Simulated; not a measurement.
# Al2O3 (R-3c): Si_O, q = −1

Wanted: the geometry of Si_O at charge −1 in Al2O3 (R-3c), and the states that it brings. We take a cell of 80 host atoms with 1 O taken out and 1 Si put in.

Method: plane-wave PAW DFT, PBEsol; relaxation and single points of a defect supercell at fixed charge in a uniform background.

## 1. Starting point

The cell holds 80 atoms: 32 Al, 47 O and 1 Si. Cell: a = 10.278 Å, b = 10.278 Å, c = 10.278 Å, α = 55.3°, β = 55.3°, γ = 55.3°. It derives from Al2O3 (space group R-3c). Nearest the centre at fractional (0.625, 0.278, 0.472): Si49 at 0.00 Å, Al2 at 1.86 Å, Al41 at 1.86 Å, Al53 at 1.97 Å, Al54 at 1.97 Å, O16 at 2.53 Å, O80 at 2.53 Å, O58 at 2.62 Å. The cell carries charge −1.

Structure file:

```xyz
80
Lattice="4.7733 2.7559 8.6752 -4.7733 2.7559 8.6752 0.0000 -5.5117 8.6752" Properties=species:S:1:pos:R:3 pbc="T T T"
Al    0.0000    0.0000    8.4317
Al    0.0000    0.0000   11.0876
Al    0.0000    0.0000    1.9253
Al    0.0000    0.0000    4.5811
O     0.9268   -1.3779    5.4220
O     1.6567    0.1137    7.5908
O    -1.6567   -0.1137    5.4220
O     0.7299    1.4916    5.4220
O    -0.7299   -1.4916    7.5908
O    -0.9268    1.3779    7.5908
Al    0.0000   -2.7559   12.7694
Al    0.0000   -2.7559   15.4252
Al    0.0000   -2.7559    6.2629
Al    0.0000   -2.7559    8.9188
O     0.9268   -4.1338    9.7597
O     1.6567   -2.6422   11.9285
O    -1.6567   -2.8696    9.7597
O     0.7299   -1.2642    9.7597
O    -0.7299   -4.2475   11.9285
O    -0.9268   -1.3779   11.9285
Al   -2.3867    1.3779   12.7694
Al   -2.3867    1.3779   15.4252
Al   -2.3867    1.3779    6.2629
Al   -2.3867    1.3779    8.9188
O    -1.4598    0.0000    9.7597
O    -0.7299    1.4916   11.9285
O    -4.0434    1.2642    9.7597
O    -1.6567    2.8696    9.7597
O    -3.1166   -0.1137   11.9285
O    -3.3135    2.7559   11.9285
Al   -2.3867   -1.3779   17.1070
Al   -2.3867   -1.3779   19.7628
Al   -2.3867   -1.3779   10.6005
Al   -2.3867   -1.3779   13.2564
O    -1.4598   -2.7559   14.0973
O    -0.7299   -1.2642   16.2661
O    -4.0434   -1.4916   14.0973
O    -1.6567    0.1137   14.0973
O    -3.1166   -2.8696   16.2661
O    -3.3135    0.0000   16.2661
Al    2.3867    1.3779   12.7694
Al    2.3867    1.3779   15.4252
Al    2.3867    1.3779    6.2629
Al    2.3867    1.3779    8.9188
O     3.3135    0.0000    9.7597
O     4.0434    1.4916   11.9285
O     0.7299    1.2642    9.7597
O     3.1166    2.8696    9.7597
Si    1.6567   -0.1137   11.9285
O     1.4598    2.7559   11.9285
Al    2.3867   -1.3779   17.1070
Al    2.3867   -1.3779   19.7628
Al    2.3867   -1.3779   10.6005
Al    2.3867   -1.3779   13.2564
O     3.3135   -2.7559   14.0973
O     4.0434   -1.2642   16.2661
O     0.7299   -1.4916   14.0973
O     3.1166    0.1137   14.0973
O     1.6567   -2.8696   16.2661
O     1.4598    0.0000   16.2661
Al    0.0000    2.7559   17.1070
Al    0.0000    2.7559   19.7628
Al    0.0000    2.7559   10.6005
Al    0.0000    2.7559   13.2564
O     0.9268    1.3779   14.0973
O     1.6567    2.8696   16.2661
O    -1.6567    2.6422   14.0973
O     0.7299    4.2475   14.0973
O    -0.7299    1.2642   16.2661
O    -0.9268    4.1338   16.2661
Al    0.0000    0.0000   21.4446
Al    0.0000    0.0000   24.1004
Al    0.0000    0.0000   14.9382
Al    0.0000    0.0000   17.5940
O     0.9268   -1.3779   18.4349
O     1.6567    0.1137   20.6037
O    -1.6567   -0.1137   18.4349
O     0.7299    1.4916   18.4349
O    -0.7299   -1.4916   20.6037
O    -0.9268    1.3779   20.6037
```

Known beforehand: the electronic dielectric constant, (3.29, 3.29, 3.26), and the static one, (9.66, 9.66, 11.75), from a response run on this crystal (DFPT, PBEsol) at that run's own cell.

The cell's shortest repeat is 9.5 Å.

Spin is on, and the cell's moment is fixed at 1 μB.

## 2. Geometry, PBEsol

Random displacements of about 0.05 Å break the site symmetry at the start, so that the relaxation can reach a distorted minimum if there is one. Forces are taken at one point at (¼, ¼, ¼). The cell holds 1 electron more than the neutral one, with a uniform background that keeps it neutral on the whole. The electron count is odd, so at least one spin is unpaired; this run locks the moment at 1 μB.

qm1_M1.relax/input.yaml reads:

```yaml
crystal:
  lattice:
    - [2.38665266, 1.37793456, 4.33762254]
    - [-2.38665266, 1.37793456, 4.33762254]
    - [0.0, -2.75586912, 4.33762254]
  atoms:
    - { symbol: Al, position: [0.6479532, 0.6479532, 0.6479532] }
    - { symbol: Al, position: [0.8520468, 0.8520468, 0.8520468] }
    - { symbol: Al, position: [0.1479532, 0.1479532, 0.1479532] }
    - { symbol: Al, position: [0.3520468, 0.3520468, 0.3520468] }
    - { symbol: O, position: [0.44416831, 0.05583169, 0.75] }
    - { symbol: O, position: [0.94416831, 0.25, 0.55583169] }
    - { symbol: O, position: [0.05583169, 0.75, 0.44416831] }
    - { symbol: O, position: [0.75, 0.44416831, 0.05583169] }
    - { symbol: O, position: [0.25, 0.55583169, 0.94416831] }
    - { symbol: O, position: [0.55583169, 0.94416831, 0.25] }
  supercell: [2, 2, 2]
  defects: [{ substitution: { at: 48, symbol: Si } }]
total_charge: -1
basis:
  ecutwfc: 420
  xc_grid: 2
hamiltonian:
  xc: pbesol
  pseudopotentials: { kind: paw, paw: { folder: soft_1 }, xc_functional: pbe }
kpoints:
  mp_grid: { grid: [1, 1, 1], shift: [0.25, 0.25, 0.25] }
magnetization:
  spin_polarized: true
  initial_magnetization: 1
  spin_locking: { lock_magnetization: hard }
scf:
  occupations: { method: fixed }
  max_iter: 80
output:
  forces: true
  charged_corrections: { epsilon: [3.29, 3.29, 3.26], static_epsilon: [9.66, 9.66, 11.75] }
relax:
  f_tol: 0.02
  max_steps: 80
  random_displacement: { amplitude: 0.05, seed: 8098 }
checkpoint:
  write: "../qm1_M1.relax.run"
  compress: false
  write_wavefunctions: true
  write_every: 100000
```

On the command line:

```sh
> dft run input.yaml --threads 4 --pin off --max-ram 7536MiB --backend cpu --events-out ev --progress --plain --runs-dir out
```

Numbers of over 12 decimals in the logs are rounded to 6 here.

What it wrote:

```text
[... repeated set-up lines and file paths are left out, and long positions are rounded to six places ...]
Engine: dft, x86_64-unknown-linux-gnu
Pseudopotentials: kind: paw
Pseudopotential: Al, paw, valence charge 3, recommended cutoff 420 eV (normal), soft_1/Al.paw
Pseudopotential: O, paw, valence charge 6, recommended cutoff 420 eV (normal), soft_1/O.paw
Pseudopotential: Si, paw, valence charge 4, recommended cutoff 420 eV (normal), soft_1/Si.paw
Functional definition: PBEsol
  exchange = pbesol_x
  correlation = pbesol_c
Crystal: 80 atoms, lattice volume = 684.717 Å³
Basis set: ecut = 420 eV, 13355 PW (Γ), exchange–correlation on 144×144×144 points (8 copies of the dense FFT grid, shifted against one another)
Bands: 272, of which v1, the nominal top of the filled ones, is band 192 counted from 1 (191 counted from 0)
Symmetry: 1 space group operations
k-points: 1
Non-local potential: Al, projectors of the file, l = 0: 2, l = 1: 2, l = 2: 1
Non-local potential: O, projectors of the file, l = 0: 2, l = 1: 2, l = 2: 1
Non-local potential: Si, projectors of the file, l = 0: 2, l = 1: 2, l = 2: 1
PAW form: soft (Blöchl's): semilocal exchange-correlation on the pseudo side does not see the compensation charge
PAW frozen core: Al, regenerated for the run's functional, and the local potential with it (the file was generated under x = pbe(κ = 0.804, μ = 0.219515), c = pbe(β = 0.066725))
PAW frozen core: O, regenerated for the run's functional, and the local potential with it (the file was generated under x = pbe(κ = 0.804, μ = 0.219515), c = pbe(β = 0.066725))
PAW frozen core: Si, regenerated for the run's functional, and the local potential with it (the file was generated under x = pbe(κ = 0.804, μ = 0.219515), c = pbe(β = 0.066725))
PAW one-centre angular grid: Al, 110 points (default); XC on 64 Gauss nodes
PAW one-centre angular grid: O, 110 points (default); XC on 64 Gauss nodes
PAW one-centre angular grid: Si, 110 points (default); XC on 64 Gauss nodes
Initial density: superposition of atomic densities (chi_scale 0.1, normalization cell, long waves kept (reshape's long-wave potential 0.43 eV rms))
Starting moments: Σ|m| = 1 μB on 80 of 80 sites
Initial wavefunctions: pseudopotential atomic-orbital guess
Functional: x = pbesol(κ = 0.804, μ = 0.123457), c = pbesol(β = 0.046)
SCF iter   1: F=—  HF=-43891.021683 eV  |F-HF|=—  |Δ(HF+E_count)|=         —  Δρ=5.53e-2 (↑5.53e-2 ↓5.45e-2)  dr2=9.88e1  dr2_m=9.71e-2  M=1.000 μB ∫|m|=1.013 μB  β_m=0.30  ethr=3.10e-3  ⟨swp⟩=6.0  Hψ=1710  notcnv=0  defer=150
preconditioner: auto → Resta (q_TF=auto, 2.477 Å⁻¹)  ε∞=3.4  [insulator: Δε(μ)=0.393 eV  Ē_g=17.909 eV  n_scr=174 (ndim 8)  ℏωp=27.8 eV  f_vac=0.000  ε∞_Penn≈3.4]
spin=Collinear: Resta preconditioning applied to the charge; magnetization (m = ρ↑ − ρ↓) channel mixes plain (no charge-response kernel on spin).
SCF iter   2: F=—  HF=-43870.921961 eV  |F-HF|=—  |Δ(HF+E_count)|=    2.01e1  Δρ=2.96e-2 (↑2.96e-2 ↓2.88e-2)  dr2=3.26e1  dr2_m=6.42e-2  M=1.000 μB ∫|m|=1.024 μB  β_m=0.47  ethr=3.10e-3  ⟨swp⟩=3.0  Hψ=915  notcnv=0  defer=155
SCF iter   3: F=—  HF=-43861.222277 eV  |F-HF|=—  |Δ(HF+E_count)|=    9.70e0  Δρ=1.08e-2 (↑1.08e-2 ↓1.05e-2)  dr2=2.40e0  dr2_m=1.14e-2  M=1.000 μB ∫|m|=1.054 μB  β_m=0.63  ethr=3.10e-3  ⟨swp⟩=3.0  Hψ=865  notcnv=0  defer=157
SCF iter   4: F=—  HF=-43860.657758 eV  |F-HF|=—  |Δ(HF+E_count)|=   5.65e-1  Δρ=1.94e-3 (↑1.92e-3 ↓1.94e-3)  dr2=7.19e-2  dr2_m=7.55e-4  M=1.000 μB ∫|m|=1.080 μB  β_m=0.77  ethr=6.26e-4  ⟨swp⟩=3.0  Hψ=865  notcnv=0  defer=156
SCF iter   5: F=—  HF=-43860.663675 eV  |F-HF|=—  |Δ(HF+E_count)|=   5.92e-3  Δρ=1.07e-3 (↑1.07e-3 ↓1.04e-3)  dr2=2.03e-2  dr2_m=3.50e-5  M=1.000 μB ∫|m|=1.085 μB  β_m=0.66  ethr=1.88e-5  ⟨swp⟩=3.0  Hψ=863  notcnv=0  defer=157
SCF iter   6: F=—  HF=-43860.659833 eV  |F-HF|=—  |Δ(HF+E_count)|=   3.84e-3  Δρ=1.77e-4 (↑1.71e-4 ↓1.77e-4)  dr2=6.33e-4  dr2_m=7.01e-6  M=1.000 μB ∫|m|=1.085 μB  β_m=0.78  ethr=5.31e-6  ⟨swp⟩=2.0  Hψ=724  notcnv=0  defer=157
SCF iter   7: F=—  HF=-43860.660523 eV  |F-HF|=—  |Δ(HF+E_count)|=   6.90e-4  Δρ=6.44e-5 (↑6.44e-5 ↓6.19e-5)  dr2=9.72e-5  dr2_m=6.77e-7  M=1.000 μB ∫|m|=1.085 μB  β_m=0.89  ethr=1.65e-7  ⟨swp⟩=2.0  Hψ=873  notcnv=0  defer=157
SCF iter   8: F=—  HF=-43860.660577 eV  |F-HF|=—  |Δ(HF+E_count)|=   5.45e-5  Δρ=4.28e-5 (↑4.16e-5 ↓4.28e-5)  dr2=3.40e-5  dr2_m=5.31e-8  M=1.000 μB ∫|m|=1.085 μB  β_m=0.74  ethr=2.54e-8  ⟨swp⟩=2.0  Hψ=756  notcnv=0  defer=157
SCF iter   9: F=-43860.660570 eV  HF=-43860.660570 eV  |F-HF|=2.15e-7  |Δ(HF+E_count)|=   7.21e-6  Δρ=8.09e-6 (↑7.77e-6 ↓8.09e-6)  dr2=1.23e-6  dr2_m=1.94e-8  M=1.000 μB ∫|m|=1.085 μB  ethr=2.61e-9  ⟨swp⟩=2.0  Hψ=1677  notcnv=0
SCF 1 converged in 9 iterations: F = -43860.660570 eV  dr2 = 1.23e-6
  greatest PAW one-centre occupation: 0.862 electrons in one spin orbital (limit 2), on the O atom at site 17 (counted from 0), in its partial waves of l = 0
relax step   1: F+E_penalty+E_count = -43860.66056992 eV  Δ(F+E_penalty+E_count) = +0.000e0 eV  max|allowed force component| = 1.021e1 eV/Å  Δτ_max = 0.0000 Å  (9 SCF iters, dr2 threshold 1.00e-5 eV, accepted)
[... the SCF cycles and remarks between the steps are left out from here to the last step ...]
relax step   2: F+E_penalty+E_count = -43865.91437663 eV  Δ(F+E_penalty+E_count) = -5.254e0 eV  max|allowed force component| = 3.539e0 eV/Å  Δτ_max = 0.1935 Å  (6 SCF iters, dr2 threshold 1.00e-4 eV, accepted)
relax step   3: F+E_penalty+E_count = -43868.08219279 eV  Δ(F+E_penalty+E_count) = -2.168e0 eV  max|allowed force component| = 5.835e-1 eV/Å  Δτ_max = 0.2000 Å  (7 SCF iters, dr2 threshold 1.00e-4 eV, accepted)
relax step   4: F+E_penalty+E_count = -43868.19772282 eV  Δ(F+E_penalty+E_count) = -1.155e-1 eV  max|allowed force component| = 1.422e-1 eV/Å  Δτ_max = 0.0307 Å  (5 SCF iters, dr2 threshold 2.13e-5 eV, accepted)
relax step   5: F+E_penalty+E_count = -43868.20264670 eV  Δ(F+E_penalty+E_count) = -4.924e-3 eV  max|allowed force component| = 2.687e-2 eV/Å  Δτ_max = 0.0163 Å  (6 SCF iters, dr2 threshold 1.26e-6 eV, accepted)
SCF iter   1: F=—  HF=-43868.202473 eV  |F-HF|=—  |Δ(HF+E_count)|=         —  Δρ=9.00e-5 (↑7.72e-5 ↓9.00e-5)  dr2=1.76e-4  dr2_m=3.98e-6  M=1.000 μB ∫|m|=1.092 μB  β_m=0.30  ethr=6.00e-7  ⟨swp⟩=4.0  Hψ=1061  notcnv=0  defer=157
SCF iter   2: F=—  HF=-43868.202446 eV  |F-HF|=—  |Δ(HF+E_count)|=   2.74e-5  Δρ=6.27e-5 (↑5.32e-5 ↓6.27e-5)  dr2=7.90e-5  dr2_m=2.09e-6  M=1.000 μB ∫|m|=1.092 μB  β_m=0.60  ethr=4.59e-8  ⟨swp⟩=2.0  Hψ=565  notcnv=0  defer=152
SCF iter   3: F=—  HF=-43868.202881 eV  |F-HF|=—  |Δ(HF+E_count)|=   4.36e-4  Δρ=1.27e-5 (↑1.18e-5 ↓1.27e-5)  dr2=2.80e-6  dr2_m=8.55e-8  M=1.000 μB ∫|m|=1.092 μB  β_m=0.61  ethr=2.06e-8  ⟨swp⟩=2.0  Hψ=653  notcnv=0  defer=144
SCF iter   4: F=—  HF=-43868.202881 eV  |F-HF|=—  |Δ(HF+E_count)|=   2.43e-7  Δρ=4.28e-6 (↑3.72e-6 ↓4.28e-6)  dr2=2.77e-7  dr2_m=1.40e-8  M=1.000 μB ∫|m|=1.092 μB  β_m=0.71  ethr=7.31e-10  ⟨swp⟩=2.0  Hψ=697  notcnv=0  defer=144
iter 5 did not close the SCF: its close was put off for a magnetic moment that had not settled (scf_convergence_deferred on its scf_iter line)
SCF iter   5: F=-43868.202881 eV  HF=-43868.202881 eV  |F-HF|=3.75e-9  |Δ(HF+E_count)|=   1.66e-8  Δρ=9.86e-7 (↑9.52e-7 ↓9.86e-7)  dr2=1.64e-8  dr2_m=1.23e-9  M=1.000 μB ∫|m|=1.092 μB  β_m=0.75  ethr=2.61e-11  ⟨swp⟩=4.0  Hψ=1286  notcnv=0
SCF iter   6: F=-43868.202881 eV  HF=-43868.202881 eV  |F-HF|=1.41e-9  |Δ(HF+E_count)|=   2.95e-9  Δρ=4.79e-7 (↑3.98e-7 ↓4.79e-7)  dr2=3.27e-9  dr2_m=1.84e-10  M=1.000 μB ∫|m|=1.092 μB  ethr=4.27e-12  ⟨swp⟩=1.0  Hψ=1293  notcnv=0
SCF 6 converged in 6 iterations: F = -43868.202881 eV  dr2 = 3.27e-9
relax step   6: F+E_penalty+E_count = -43868.20288126 eV  Δ(F+E_penalty+E_count) = -2.346e-4 eV  max|allowed force component| = 5.747e-3 eV/Å  Δτ_max = 0.0039 Å  (6 SCF iters, accepted)
NSCF: frozen V_eff on 1 k-points
the band table was solved once a step of the walk had ended and its energy, with any forces and stress, was formed, with the checks that follow a solve (2811 applications of the Hamiltonian). They found nothing against the state; [...]
SCF converged after 6 iterations
Stability checked in part: among states of this total moment the steps that led to this state did not find it unstable. No probe was made; neither looks for a lower state of another moment (fixed_total_moment; see scf.lower_state_search)
Magnetization: 1.0000 μB (192.0000 up, 191.0000 down)
Absolute magnetization: 1.0961 μB (∫|ρ↑−ρ↓|, with the PAW one-centre terms)
Spin contamination: 0.0036 ħ² per cell (⟨S²⟩ above its minimum at these occupations)
Per-site moments (μB) at R_I (Å): [(7.854888657217451e-5, 0.758123), (-0.000760557, 0.736551), (-1.618195341380911e-5, 0.762073), [... 77 left out ...]
Free energy (F): -43868.202881 eV
Harris-Foulkes:  -43868.202881 eV  (|F-HF|=1.41e-9)
Internal energy: -43868.202881 eV  (E = F + TS)
E sigma→0 (E₀):  -43868.202881 eV
Fermi energy:    11.624568 (↑ 11.624568, ↓ 11.333284) eV
--- Per-component energies (eV) ---
  E_band       = 525.546557
  E_kinetic    = 9011.663650
  E_local      = -15653.645245  (includes V_loc(G=0)·N_el)
  E_nonlocal   = 2815.763494
  E_hartree    = 5970.483431
  E_xc         = -4685.254338
  E_vxc        = -5396.717453  (∫ρ·V_xc dr)
  E_paw        = -22527.677006  (= ΣΔE_a)
  E_vpaw       = -2192.521451  (= ΣTr[D̂ρ^β])
  E_aug_tail   = 0.037368  (compensation charges beyond the density's cutoff)
  E_ewald      = -18801.876778
  E_core_change = 2.302543  (= ΣΔE_core)
  E_smearing   = -0.000000  (= −TS)
  E_closure    = -0.000000  (closes the sum)
  E_deformation_potential = -18.781470  (in the stress; not in F)
  Σ components = -43868.202881   (vs F -43868.202881, Δ=0.00e0)
--- Forces (eV/Å), atoms counted from 1 ---
  atom   1  Al     0.00093416    -0.00019542     0.00060532
  atom   2  Al    -0.00010797     0.00278716     0.00461097
  [... 13 atoms left out ...]
  atom  16  O     -0.00091690    -0.00064030    -0.00076692
  [... 1 atom left out ...]
  atom  18  O      0.00112952     0.00002269     0.00066975
  [... 22 atoms left out ...]
  atom  41  Al    -0.00091641     0.00155615    -0.00277333
  [... 3 atoms left out ...]
  atom  45  O     -0.00201871     0.00031951     0.00397236
  [... 3 atoms left out ...]
  atom  49  Si    -0.00574675     0.00112292    -0.00075915
  [... 3 atoms left out ...]
  atom  53  Al     0.00088591     0.00058214    -0.00030291
  atom  54  Al    -0.00110422     0.00135405    -0.00056776
  [... 3 atoms left out ...]
  atom  58  O     -0.00126582     0.00123412    -0.00003962
  [... 21 atoms left out ...]
  atom  80  O      0.00281315    -0.00268353    -0.00118940
  max |Σ_I F_I| component: 3.87e-6 eV/Å
--- Charged-cell corrections in eV (Makov–Payne, q = -1.000 e, ε = [9.660, 9.660, 11.750]) ---
  F (periodic)     = -43868.202881  (uncorrected; the corrections below are reported, never added to it)
  E_corr1          = +0.228800  (monopole, q²α_M/2ε̄L, of the cell on which ε is isotropic)
  F Makov-Payne    = -43867.974082  (F + E_corr1; no measured alignment; for a localised charge, not one spread in a band: unchecked)
  no potential alignment in this run, which stands beside a crystal: run the host's input off dft write-host-input, and read the two finished runs by dft place-levels (neither reads a slab, a wire or a sheet, whose cell leaves a vacuum)
--- Band table (eV) ---
  k-point 0 ↑: bands = ["-11.5507", "-11.0441", "-10.6609", "-10.6505", [... 264 left out ...] "20.5851", "20.6299", "20.6509", "20.7296"]
  k-point 0 ↓: bands = ["-11.5464", "-11.0400", "-10.6569", "-10.6492", [... 264 left out ...] "20.5987", "20.6455", "20.6585", "20.7447"]
--- Relaxed structure (6 steps of the walk, 6 accepted, 0 SCFs on fresh bases) ---
  F+E_penalty+E_count = -43868.20288126 eV   max|allowed force component| = 5.747e-3 eV/Å
  atoms:
    - { symbol: Al, position: [0.322645, 0.320046, 0.325922] }
    - { symbol: Al, position: [0.387254, 0.463418, 0.419936] }
    [... 13 atoms left out ...]
    - { symbol: O, position: [0.461062, 0.114861, 0.795309] }
    [... 1 atom left out ...]
    - { symbol: O, position: [0.359792, 0.217144, 0.531594] }
    [... 22 atoms left out ...]
    - { symbol: Al, position: [0.861133, 0.330751, 0.286888] }
    [... 3 atoms left out ...]
    - { symbol: O, position: [0.719970, 0.023559, 0.378592] }
    [... 3 atoms left out ...]
    - { symbol: Si, position: [0.624210, 0.299684, 0.451078] }
    [... 3 atoms left out ...]
    - { symbol: Al, position: [0.553580, 0.072058, 0.589481] }
    - { symbol: Al, position: [0.694744, 0.161187, 0.678714] }
    [... 3 atoms left out ...]
    - { symbol: O, position: [0.888477, 0.219027, 0.533698] }
    [... 21 atoms left out ...]
    - { symbol: O, position: [0.787227, 0.955397, 0.635812] }
```

The job ended after 42 s (4 threads of Intel Xeon Gold 6455B (Sapphire Rapids), shared host; peak memory 2.3 GiB; 2.7 min of CPU time).

Relaxation path:

| step | energy less that of the first step (eV) | largest force component (eV/Å) |
| --- | --- | --- |
| 1 | 0.0000 | 10.2067 |
| 2 | -5.2538 | 3.5388 |
| 3 | -7.4216 | 0.5835 |
| 4 | -7.5372 | 0.1422 |
| 5 | -7.5421 | 0.0269 |
| 6 | -7.5423 | 0.0057 |

The atoms that moved most (Å, from the sites as typed, ahead of the random displacement, the mean shift of all atoms taken out):

| atom | dx | dy | dz | length |
| --- | --- | --- | --- | --- |
| Al41 | 0.151 | 0.328 | 0.061 | 0.367 |
| Al2 | -0.358 | 0.033 | -0.063 | 0.365 |
| Si49 | -0.102 | 0.177 | 0.001 | 0.204 |
| O50 | -0.022 | 0.178 | 0.046 | 0.185 |
| O26 | -0.142 | 0.107 | -0.046 | 0.184 |
| Al54 | 0.166 | -0.001 | 0.059 | 0.176 |
| Al53 | -0.082 | -0.144 | -0.058 | 0.176 |
| O58 | 0.085 | 0.000 | 0.142 | 0.166 |

The largest force component ends at 0.0057 eV/Å, within the tolerance of 0.02 eV/Å. The energy fell by 7.54 eV, counted from the randomly displaced start.

Neighbours of Si49 at the end:

| atom | distance (Å) |
| --- | --- |
| Al41 | 2.116 |
| Al2 | 2.116 |
| Al54 | 2.235 |
| Al53 | 2.235 |
| O65 | 2.769 |
| O47 | 2.771 |
| O57 | 2.822 |
| O45 | 2.823 |
| O58 | 2.837 |
| O18 | 2.838 |
| O80 | 2.858 |
| O16 | 2.858 |
| O26 | 2.873 |
| O50 | 2.874 |

[end of part 1 of 2]

[Logs are printed without paths, hosts, clocks, repeated set-up lines and the standing remarks that a program may print on its own settings, such as how far it seeks lower states.]

[Hosts, paths, dates, database ids (printed as entryN), source tags and the programs' standing remarks are cut or masked in the printed files.]

[A defect's name tells the site on which it was built; relaxed atoms can leave that site.]

[For some hosts the program warned that the k-mesh of the response run may be too coarse for force constants and the static dielectric constant; such warnings are not shown here.]
